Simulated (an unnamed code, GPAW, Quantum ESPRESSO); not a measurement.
# The valence band of TaC as photoemission sees it, part 3 of 7

Aim: the valence spectrum of TaC from He I to hard X-rays, and which orbitals make each feature.

unnamed code, Quantum ESPRESSO 7.5 and GPAW 26.7.0; DFT, PBE, plane-wave PAW, default files, scalar-relativistic (the session's first sound run).

So far. Step 2 (The base run): At this lattice the functional leaves a pressure of 6.8 GPa, which widens the bands against the functional's own equilibrium. At the Fermi level the DOS is 0.62 states/eV a cell, and on the broadened curves Ta 5d holds 70 % of the total there.

The database entry behind the starting cell differs from later determinations by our own check (0.1 to 0.3 % short, probably kX units), so it need not match the best structure at ambient conditions.

## (5) The same cell in Quantum ESPRESSO

This step: DFT, PBE, plane waves, ultrasoft GBRV pseudopotentials, scalar-relativistic (Quantum ESPRESSO 7.5).

The main run's cell is run in Quantum ESPRESSO, with other potentials, to see which digits hang on the program.

scf.in reads:

```
&control
  calculation = 'scf'
  prefix = 'pes'
  outdir = './tmp'
  pseudo_dir = './pp'
  tprnfor = .true.
  tstress = .true.
/
&system
  ibrav = 0
  nat = 2
  ntyp = 2
  ecutwfc = 40.0
  ecutrho = 200.0
  occupations = 'smearing'
  nbnd = 17
  smearing = 'fd'
  degauss = 0.00367
/
&electrons
  conv_thr = 2e-09
  mixing_beta = 0.5
  electron_maxstep = 120
/
ATOMIC_SPECIES
Ta 180.9479 ta_pbe_v1.uspp.F.UPF
C 12.0110 c_pbe_v1.2.uspp.F.UPF
CELL_PARAMETERS angstrom
 0.000000000 2.223000000 2.223000000
 2.223000000 0.000000000 2.223000000
 2.223000000 2.223000000 0.000000000
ATOMIC_POSITIONS crystal
Ta 0.000000000 0.000000000 0.000000000
C 0.500000000 0.500000000 0.500000000
K_POINTS automatic
14 14 14 0 0 0
```

On the command line:

```bash
$ OMP_NUM_THREADS=1 mpirun -n 2 pw.x -nk 2 -in scf.in > scf.out
```

The log of the run:

```text
Program PWSCF v.7.5 starts

     This program is part of the open-source Quantum ESPRESSO suite
     for quantum simulation of materials; please cite
         "P. Giannozzi et al., J. Phys.:Condens. Matter 21 395502 (2009);
         "P. Giannozzi et al., J. Phys.:Condens. Matter 29 465901 (2017);
         "P. Giannozzi et al., J. Chem. Phys. 152 154105 (2020);
          URL
     in publications or presentations arising from this work. More details at

     Parallel version (MPI & OpenMP), running on       2 processor cores
     Number of MPI processes:                 2
     Threads/MPI process:                     1

     MPI processes distributed on     1 nodes
     173746 MiB available memory on the printing compute node when the environment starts

     Current dimensions of program PWSCF are:
     Max number of different atomic species (ntypx) = 10
     Max number of k-points (npk) =  40000
     Max angular momentum in pseudopotentials (lmaxx) =  4
     Message from routine setup:
     using ibrav=0 with symmetry is DISCOURAGED, use correct ibrav instead

     K-points division:     npool     =       2
     Subspace diagonalization in iterative solution of the eigenvalue problem:
     a serial algorithm will be used

     G-vector sticks info
     --------------------
     sticks:   dense  smooth     PW     G-vecs:    dense   smooth      PW
     Sum         499     379    121                 7119     5029     941

     Using Slab Decomposition

     bravais-lattice index     =            0
     lattice parameter (alat)  =       5.9409  a.u.
     unit-cell volume          =     148.2672 (a.u.)^3
     number of atoms/cell      =            2
     number of atomic types    =            2
     number of electrons       =        17.00
     number of Kohn-Sham states=           17
     kinetic-energy cutoff     =      40.0000  Ry
     charge density cutoff     =     200.0000  Ry
     scf convergence threshold =      2.0E-09
     mixing beta               =       0.5000
     number of iterations used =            8  plain     mixing
     Exchange-correlation= SLA  PW   PBE  PBE
                           (   1   4   3   4   0   0   0)

     celldm(1)=   5.940915  celldm(2)=   0.000000  celldm(3)=   0.000000
     celldm(4)=   0.000000  celldm(5)=   0.000000  celldm(6)=   0.000000

     crystal axes: (cart. coord. in units of alat)
               a(1) = (   0.000000   0.707107   0.707107 )
               a(2) = (   0.707107   0.000000   0.707107 )
               a(3) = (   0.707107   0.707107   0.000000 )

     reciprocal axes: (cart. coord. in units 2 pi/alat)
               b(1) = ( -0.707107  0.707107  0.707107 )
               b(2) = (  0.707107 -0.707107  0.707107 )
               b(3) = (  0.707107  0.707107 -0.707107 )

     PseudoPot. # 1 for Ta read from file:
     ./pp/ta_pbe_v1.uspp.F.UPF
     Pseudo is Ultrasoft + core correction, Zval = 13.0
     Generated by new atomic code, or converted to UPF format
     Using radial grid of  921 points,  7 beta functions with:
                l(1) =   0
                l(2) =   0
                l(3) =   1
                l(4) =   1
                l(5) =   2
                l(6) =   2
                l(7) =   3
     Q(r) pseudized with  6 coefficients,  rinner =    1.300   1.300   1.300
                                                       1.300   1.300   1.300
                                                       1.300

     PseudoPot. # 2 for C  read from file:
     ./pp/c_pbe_v1.2.uspp.F.UPF
     Pseudo is Ultrasoft + core correction, Zval =  4.0
     Generated by new atomic code, or converted to UPF format
     Using radial grid of  721 points,  4 beta functions with:
                l(1) =   0
                l(2) =   0
                l(3) =   1
                l(4) =   1
     Q(r) pseudized with  8 coefficients,  rinner =    1.100   1.100   1.100

     atomic species   valence    mass     pseudopotential
     Ta               13.00   180.94790     Ta( 1.00)
     C                 4.00    12.01100     C ( 1.00)

     48 Sym. Ops., with inversion, found

   Cartesian axes

     site n.     atom                  positions (alat units)
         1        Ta     tau(   1) = (   0.0000000   0.0000000   0.0000000  )
         2        C      tau(   2) = (   0.7071068   0.7071068   0.7071068  )

     number of k points=   104  Fermi-Dirac smearing, width (Ry)=  0.0037

     Number of k-points >= 100: set verbosity='high' to print them.

     Dense  grid:     7119 G-vectors     FFT dimensions: (  27,  27,  27)

     Smooth grid:     5029 G-vectors     FFT dimensions: (  24,  24,  24)

     Initial potential from superposition of free atoms

     starting charge      16.9988, renormalised to      17.0000

     negative rho (up, down):  9.430E-02 0.000E+00
     Starting wfcs are   17 randomized atomic wfcs

     Self-consistent Calculation

     iteration #  1     ecut=    40.00 Ry     beta= 0.50
     Davidson diagonalization with overlap
     ethr =  1.00E-02,  avg # of iterations =  3.7

     negative rho (up, down):  9.664E-02 0.000E+00

     total energy              =    -153.25462350 Ry
     estimated scf accuracy    <       0.56429671 Ry

     iteration #  2     ecut=    40.00 Ry     beta= 0.50
     Davidson diagonalization with overlap
     ethr =  3.32E-03,  avg # of iterations =  2.0

     negative rho (up, down):  9.794E-02 0.000E+00

     total energy              =    -153.41837840 Ry
     estimated scf accuracy    <       0.20288540 Ry

     iteration #  3     ecut=    40.00 Ry     beta= 0.50
     Davidson diagonalization with overlap
     ethr =  1.19E-03,  avg # of iterations =  1.0

     negative rho (up, down):  1.002E-01 0.000E+00

     total energy              =    -153.45592781 Ry
     estimated scf accuracy    <       0.00194731 Ry

     iteration #  4     ecut=    40.00 Ry     beta= 0.50
     Davidson diagonalization with overlap
     ethr =  1.15E-05,  avg # of iterations =  2.3

     negative rho (up, down):  1.001E-01 0.000E+00

     total energy              =    -153.45612029 Ry
     estimated scf accuracy    <       0.00015898 Ry

     iteration #  5     ecut=    40.00 Ry     beta= 0.50
     Davidson diagonalization with overlap
     ethr =  9.35E-07,  avg # of iterations =  1.2

     negative rho (up, down):  1.001E-01 0.000E+00

     total energy              =    -153.45612883 Ry
     estimated scf accuracy    <       0.00001992 Ry

     iteration #  6     ecut=    40.00 Ry     beta= 0.50
     Davidson diagonalization with overlap
     ethr =  1.17E-07,  avg # of iterations =  1.0

     negative rho (up, down):  1.001E-01 0.000E+00

     total energy              =    -153.45612686 Ry
     estimated scf accuracy    <       0.00000690 Ry

     iteration #  7     ecut=    40.00 Ry     beta= 0.50
     Davidson diagonalization with overlap
     ethr =  4.06E-08,  avg # of iterations =  1.1

     negative rho (up, down):  1.001E-01 0.000E+00

     total energy              =    -153.45612690 Ry
     estimated scf accuracy    <       0.00000047 Ry

     iteration #  8     ecut=    40.00 Ry     beta= 0.50
     Davidson diagonalization with overlap
     ethr =  2.78E-09,  avg # of iterations =  2.0

     negative rho (up, down):  1.001E-01 0.000E+00

     total energy              =    -153.45612697 Ry
     estimated scf accuracy    <       0.00000001 Ry

     iteration #  9     ecut=    40.00 Ry     beta= 0.50
     Davidson diagonalization with overlap
     ethr =  7.07E-11,  avg # of iterations =  2.0

     negative rho (up, down):  1.001E-01 0.000E+00

     total energy              =    -153.45612697 Ry
     estimated scf accuracy    <          2.1E-09 Ry

     iteration # 10     ecut=    40.00 Ry     beta= 0.50
     Davidson diagonalization with overlap
     ethr =  1.25E-11,  avg # of iterations =  1.3

     negative rho (up, down):  1.001E-01 0.000E+00

     End of self-consistent calculation

     Number of k-points >= 100: set verbosity='high' to print the bands.

     the Fermi energy is    20.2297 ev

!    total energy              =    -153.45612697 Ry
     estimated scf accuracy    <          3.1E-11 Ry
     smearing contrib. (-TS)   =      -0.00051557 Ry
     internal energy E=F+TS    =    -153.45561140 Ry

     The total energy is F=E-TS. E is the sum of the following terms:
     one-electron contribution =      -6.88303927 Ry
     hartree contribution      =      13.86793753 Ry
     xc contribution           =     -45.99591558 Ry
     ewald contribution        =    -114.44459409 Ry

     convergence has been achieved in  10 iterations

     negative rho (up, down):  1.001E-01 0.000E+00

     Forces acting on atoms (cartesian axes, Ry/au):

     atom    1 type  1   force =    -0.00000000    0.00000000   -0.00000000
     atom    2 type  2   force =     0.00000000   -0.00000000    0.00000000

     Total force =     0.000000     Total SCF correction =     0.000000

     Computing stress (Cartesian axis) and pressure

     negative rho (up, down):  1.001E-01 0.000E+00
          total   stress  (Ry/bohr**3)                   (kbar)     P=       51.20
   0.00034807   0.00000000   0.00000000           51.20        0.00        0.00
   0.00000000   0.00034807   0.00000000            0.00       51.20        0.00
   0.00000000   0.00000000   0.00034807            0.00        0.00       51.20

     XML data file, charge density, pseudopotentials, collected wavefunctions

     Called by init_run:

     Called by electrons:

     Called by c_bands:

     Called by *egterg:

     Called by h_psi:

     General routines

     Parallel routines

=------------------------------------------------------------------------------=
   JOB DONE.
=------------------------------------------------------------------------------=
```

Numbers from this step:

* free energy: -2087.8770 eV
* Fermi energy: 20.23 eV
* pressure: 5.12 GPa

The run ends at a pressure of 5.12 GPa.

(Part 3 of 7 ends here.)

[Logs are printed without paths, hosts, clocks, repeated set-up lines and the standing remarks that a program may print on its own settings, such as how far it seeks lower states.]

[Hosts, paths, dates, database ids (printed as entryN), source tags and the programs' standing remarks are cut or masked in the printed files.]

[Maps of the electrostatic potential energy from the unnamed code leave out the sawtooth potential of an applied field or a dipole correction, so their vacuum need not be flat; work functions include it.]

[Peak lists hold at most the 14 tallest peaks of each spectrum; further lines can be left out.]
